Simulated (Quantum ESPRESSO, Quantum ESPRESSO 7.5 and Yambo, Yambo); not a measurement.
# ZrS2 (P-3m1): Bethe-Salpeter spectra with Yambo

Wanted: excitons and ε₂ of ZrS2 (P-3m1), with cost.

Method: PBE and many-body steps on it, plane waves, in Quantum ESPRESSO 7.5 and Yambo 5.3.0.

Most raw output is cut from this account.

## (1) The structure

Symmetry: P-3m1, No. 164, trigonal system. The conventional cell has a = 3.691 Å, b = 3.691 Å, c = 6.041 Å, α = 90.00°, β = 90.00°, γ = 120.00°. Nearest to Zr lie 6 S at 2.57 Å. Nearest to S lie 3 Zr at 2.57 Å. Farther neighbours and most contacts between anions are not listed.

The cell and positions are those that the Materials Project relaxed with its own functionals (PBE, PBE+U or r2SCAN), kept fixed.

## (2) Empty states on the mesh, 6×6×4 mesh, 117 bands

This step: Quantum ESPRESSO 7.5; DFT, PBE, plane waves, norm-conserving pseudopotentials.

The sums over transitions need many empty states on a uniform mesh; this step solves for them.

pw.in reads:

```
&control
  calculation = 'nscf'
  prefix = 'x'
  outdir = 'o'
  pseudo_dir = 'pseudo'
/
&system
  ibrav = 0
  nat = 3
  ntyp = 2
  ecutwfc = 58.0
  nbnd = 117
  force_symmorphic = .true.
/
&electrons
  conv_thr = 1e-9
  electron_maxstep = 80
  diago_full_acc = .true.
  diago_thr_init = 5e-6
/
ATOMIC_SPECIES
  Zr 91.224 Zr.upf
  S 32.06 S.upf
CELL_PARAMETERS angstrom
  3.6913825498 0.0000000000 0.0000000000
  -1.8456912749 3.1968310632 0.0000000000
  0.0000000000 0.0000000000 6.0410770100
ATOMIC_POSITIONS crystal
  Zr 0.0000000000 0.0000000000 0.0000000000
  S 0.6666666667 0.3333333333 0.7620900300
  S 0.3333333333 0.6666666667 0.2379099700
K_POINTS automatic
  6 6 4 0 0 0
```

Started as:

```sh
> OMP_NUM_THREADS=1 mpirun -n 4 pw.x -nk 4 -in pw.in > pw.out
```

Run time: 22 s. Hardware: 4 MPI ranks of Arm Neoverse V1, shared host; peak memory 0.34 GiB.

This step gave:

```
gap                                                           : 1.069 eV
k of the valence top                                          : 0, 0, 0
k of the conduction bottom                                    : 0, -0.5, -0.5
least direct gap                                              : 1.628 eV
k points computed                                             : 24
lowest point of the top converged band, above the valence top : 64.7044 eV
```

On this mesh the gap is 1.069 eV.

The density comes from a self-consistent run that is not shown.

## (3) Conversion and set-up

This step: Yambo 5.3.0; conversion and set-up on PBE, plane waves, norm-conserving pseudopotentials.

The states are converted to the many-body program's format and the q mesh is built.

Started as:

```sh
> (cd o/x.save; p2y > p2y.log; mv SAVE ../..); yambo > setup.log
```

## (4) Screening and self-energy, 6×6×4 mesh, 117 bands, screening to 122.5 eV

G0W0 replaces the xc potential by the self-energy, built once from these orbitals. Only a window of levels is corrected, while the sums run over the empty bands that the input names.

This step: G0W0 on PBE, plane waves, norm-conserving pseudopotentials.

gw1.in reads:

```
HF_and_locXC
gw0
dyson
ppa
em1d
rim_cut
RandQpts= 1000000
RandGvec= 1 RL
EXXRLvcs= 58 Ry
VXCRLvcs= 232 Ry
Chimod= "HARTREE"
% BndsRnXp
 1 | 117 |
%
NGsBlkXp= 9 Ry
% LongDrXp
 1 | 1 | 1 |
%
% GbndRnge
 1 | 117 |
%
DysSolver= "n"
ExtendOut
PPAPntXp= 27.21138 eV
% QPkrange
 1 | 1 | 11 | 14 |
 12 | 12 | 11 | 14 |
%
```

Started as:

```sh
> OMP_NUM_THREADS=1 mpirun -n 4 yambo -F gw1.in -J gw1 -C gw1 > gw1.log
```

This step gave:

| Quantity | Value |
| --- | --- |
| G0W0 gap on the points computed | 2.126 eV |
| starting gap on the mesh | 1.069 eV |
| k of the valence top | 0, 0, 0 |
| k of the conduction bottom | 0, -0.5, -0.5 |
| least direct G0W0 gap on the computed points | 2.881 eV |

The gap on the mesh goes from 1.07 eV to 2.13 eV, a correction of +1.06 eV.

The gap opens by 1.056 eV; the next steps shift the empty bands rigidly by 1.254 eV, the correction at the start's least direct gap. The exciton steps add spin-orbit coupling, which this shift does not hold.

## (5) Empty states on the mesh, 6×6×4 mesh, 56 bands

This step: Quantum ESPRESSO 7.5; DFT, PBE with spin-orbit coupling, plane waves, norm-conserving pseudopotentials.

Changes to pw.in since step 2:

```diff
@@ -11,4 +11,6 @@
   ecutwfc = 58.0
-  nbnd = 117
+  nbnd = 56
   force_symmorphic = .true.
+  noncolin = .true.
+  lspinorb = .true.
 /
```

Started as:

```sh
> OMP_NUM_THREADS=1 mpirun -n 4 pw.x -nk 4 -in pw.in > pw.out
```

Run time: 22 s. Hardware: 4 MPI ranks; peak memory 0.37 GiB.

This step gave:

```yaml
gap: 1.045 eV
k_of_the_valence_top: 0, 0, 0
k_of_the_conduction_bottom: 0, -0.5, -0.5
least_direct_gap: 1.600 eV
k_points_computed: 24
lowest_point_of_the_top_converged_band_above_the_valence_top: 13.66 eV
```

On this mesh the gap is 1.045 eV.

The density comes from a self-consistent run that is not shown, made with spin-orbit coupling and fully relativistic files.

## (6) Conversion and set-up

This step: Yambo 5.3.0; conversion and set-up on PBE with spin-orbit coupling, plane waves, norm-conserving pseudopotentials.

Started as:

```sh
> (cd o/x.save; p2y > p2y.log; mv SAVE ../..); yambo > setup.log
```

## (7) Excitons

Light makes an electron and a hole together. The Bethe-Salpeter equation adds their screened attraction and their exchange, in a window of bands around the gap.

This step: Bethe-Salpeter equation on PBE with a scissors shift with spin-orbit coupling, plane waves, norm-conserving pseudopotentials.

bse3.in reads:

```
optics
bss
bse
em1s
dipoles
rim_cut
RandQpts= 1000000
RandGvec= 1 RL
Chimod= "HARTREE"
BSKmod= "SEX"
BSEmod= "resonant"
BSSmod= "d"
BSENGexx= 20 Ry
BSENGBlk= 4 Ry
% BSEQptR
 1 | 1 |
%
% BSEBands
 19 | 28 |
%
% BEnRange
 0 | 5 | eV
%
% BDmRange
 0.1 | 0.1 | eV
%
BEnSteps= 101
% BLongDir
 1 | 0 | 0 |
%
% BndsRnXs
 9 | 56 |
%
NGsBlkXs= 4 Ry
% LongDrXs
 1 | 1 | 1 |
%
% KfnQP_E
 1.254 | 1.0 | 1.0 |
%
WRbsWF
FFTGvecs= 30 Ry
```

Started as:

```sh
> OMP_NUM_THREADS=2 mpirun -n 2 yambo -F bse3.in -J bse3 -C bse3 > bse3.log
```

Numbers from this step:

```
transitions in the window                                      : 3456
direct gap of the transition levels                            : 2.854 eV
lowest state                                                   : 2.533 eV
first strong exciton (over a fiftieth of the strongest listed) : 2.542 eV
binding of the lowest state below the direct gap               : 0.3209 eV
Coulomb term of one mesh cell                                  : 0.2008 eV
```

The binding is 1.6 times the screened Coulomb term of one mesh cell (0.20 eV), so it is not shown settled.

The lowest state lies at 2.533 eV, 0.321 eV under the direct gap.

Lines within 3 meV are set at the lowest of them, and the highest group, which the list may cut short, is left out. Exciton lines, with heights relative to the strongest:

```
position (eV)  lines merged  strength, relative
        2.533             4                 0.0
        2.542             4                 100
        2.584             2                 1.0
        2.589             3                  26
        2.594             1                 0.0
        2.598             2                  80
        2.644             3                 0.3
        2.649             3                  34
```

The ε₂ has structure finer than the step of the table below, so its rows give means over 0.2 eV, whole bins alone (the curve runs from 0 to 5 eV). Peaks (eV: height): BSE 2.60: 20.5, 3.15: 31.5, 4.95: 7.30; no electron-hole interaction 3.00: 14.2, 3.55: 36.8.

Field along x; broadening 0.1 eV; transition window only. Limits: finite bands, cutoff and mesh; exciton not shown settled in the k mesh. ε₂ against photon energy; means over each step:

```
photon energy (eV)    BSE  no electron-hole interaction
               0.2  0.111                        0.0799
               0.4  0.129                        0.0906
               0.6  0.152                         0.104
               0.8  0.182                         0.120
               1.0  0.221                         0.141
               1.2  0.277                         0.167
               1.4  0.357                         0.203
               1.6  0.481                         0.252
               1.8  0.691                         0.323
               2.0   1.10                         0.431
               2.2   2.14                         0.615
               2.4   6.82                         0.981
               2.6   18.4                          1.98
               2.8   14.9                          6.85
               3.0   27.2                          12.9
               3.2   25.3                          9.67
               3.4   9.90                          20.5
               3.6   5.14                          32.0
               3.8   3.30                          15.2
               4.0   1.73                          6.17
               4.2   1.41                          3.63
               4.4   2.23                          2.31
               4.6   3.05                          1.82
               4.8   4.92                          3.18
```

## (8) Spectrum in a wider window

bse4.in reads:

```
optics
bss
bse
em1s
dipoles
rim_cut
RandQpts= 1000000
RandGvec= 1 RL
Chimod= "HARTREE"
BSKmod= "SEX"
BSEmod= "resonant"
BSSmod= "h"
BSENGexx= 20 Ry
BSENGBlk= 4 Ry
% BSEQptR
 1 | 1 |
%
% BSEBands
 17 | 34 |
%
% BEnRange
 0 | 8 | eV
%
% BDmRange
 0.1 | 0.1 | eV
%
BEnSteps= 161
% BLongDir
 1 | 0 | 0 |
%
% BndsRnXs
 9 | 56 |
%
NGsBlkXs= 4 Ry
% LongDrXs
 1 | 1 | 1 |
%
% KfnQP_E
 1.254 | 1.0 | 1.0 |
%
BSHayTrs= -0.02
FFTGvecs= 30 Ry
```

Started as:

```sh
> OMP_NUM_THREADS=2 mpirun -n 2 yambo -F bse4.in -J bse4,bse3_W -C bse4 > bse4.log
```

This step gave:

```
transitions in the window           : 11520
direct gap of the transition levels : 2.854 eV
```

The ε₂ has structure finer than the step of the table below, so its rows give means over 0.2 eV, whole bins alone (the curve runs from 0 to 8 eV). Peaks (eV: height): BSE 2.60: 20.8, 3.00: 32.8, 4.90: 11.8, 5.90: 13.8; no electron-hole interaction 3.00: 14.2, 3.55: 37.0, 6.55: 12.5.

Field along x; broadening 0.1 eV; transition window only. Limits: finite bands, cutoff and mesh; exciton not shown settled in the k mesh. Table of ε₂ by photon energy; means over each step:

```
photon energy (eV)    BSE  no electron-hole interaction
               0.2  0.136                        0.0979
               0.4  0.156                         0.110
               0.6  0.181                         0.124
               0.8  0.214                         0.142
               1.0  0.257                         0.165
               1.2  0.316                         0.193
               1.4  0.402                         0.231
               1.6  0.533                         0.283
               1.8  0.753                         0.356
               2.0   1.18                         0.469
               2.2   2.25                         0.657
               2.4   7.06                          1.03
               2.6   18.7                          2.04
               2.8   15.5                          6.91
               3.0   29.1                          13.0
               3.2   25.7                          9.77
               3.4   10.2                          20.6
               3.6   5.67                          32.3
               3.8   4.10                          15.8
               4.0   2.37                          7.39
               4.2   2.02                          4.63
               4.4   3.43                          2.77
               4.6   5.03                          2.34
               4.8   8.72                          3.66
               5.0   9.84                          4.99
               5.2   7.16                          6.03
               5.4   6.54                          8.38
               5.6   11.4                          6.60
               5.8   11.9                          6.02
               6.0   12.4                          7.04
               6.2   9.45                          9.20
               6.4   7.21                          10.7
               6.6   6.89                          11.5
               6.8   8.42                          8.64
               7.0   5.63                          8.56
               7.2   3.50                          9.13
               7.4   3.27                          7.79
               7.6   2.74                          4.86
               7.8   2.26                          5.10
```

## (9) The runs together

```
                       run   mesh  transitions  broadening (eV)  direct gap (eV)  lowest state (eV)  binding (eV)  mesh cell's term (eV)  tallest peak (eV)  height
                  excitons  6×6×4         3456              0.1            2.854              2.533         0.321                  0.201               3.15    31.5
spectrum in a wider window  6×6×4        11520              0.1            2.854                  -             -                      -               3.00    32.8
```

## (10) Outcome

```yaml
excitons: lowest state 2.533 eV (not settled in the k mesh)
spectrum_in_a_wider_window: tallest peak 3.0 eV
```

In words: On the 6×6×4 mesh the lowest exciton lies at 2.533 eV, 0.321 eV below the direct gap; one cell of the mesh carries a screened Coulomb term of 0.20 eV by a cubic estimate, rough for this lattice, so this binding is not shown settled. That state is dark or weak; the first strong one lies at 2.542 eV. Bindings below are those of the lowest state. Spectrum in a wider window, against «excitons (6×6×4)»: the tallest peak goes from 3.15 eV to 3.00 eV (keys changed: BSEBands, BSSmod, BEnSteps, BEnRange, BSHayTrs and the band window). Lines within a few meV of each other can be one level split by numerical noise, or distinct levels. Screening is static and electronic alone, and only transitions inside the band window count.

[Paths, hosts, dates, memory and timing lines, banners, echoed tables and standing remarks are left out of the program output.]

[Logs are printed without paths, hosts, clocks, repeated set-up lines and the standing remarks that a program may print on its own settings, such as how far it seeks lower states.]

[Runs of the session that timed out or met a known fault of the program may be left out.]

[Hosts, paths, dates, database ids (printed as entryN), source tags and the programs' standing remarks are cut or masked in the printed files.]
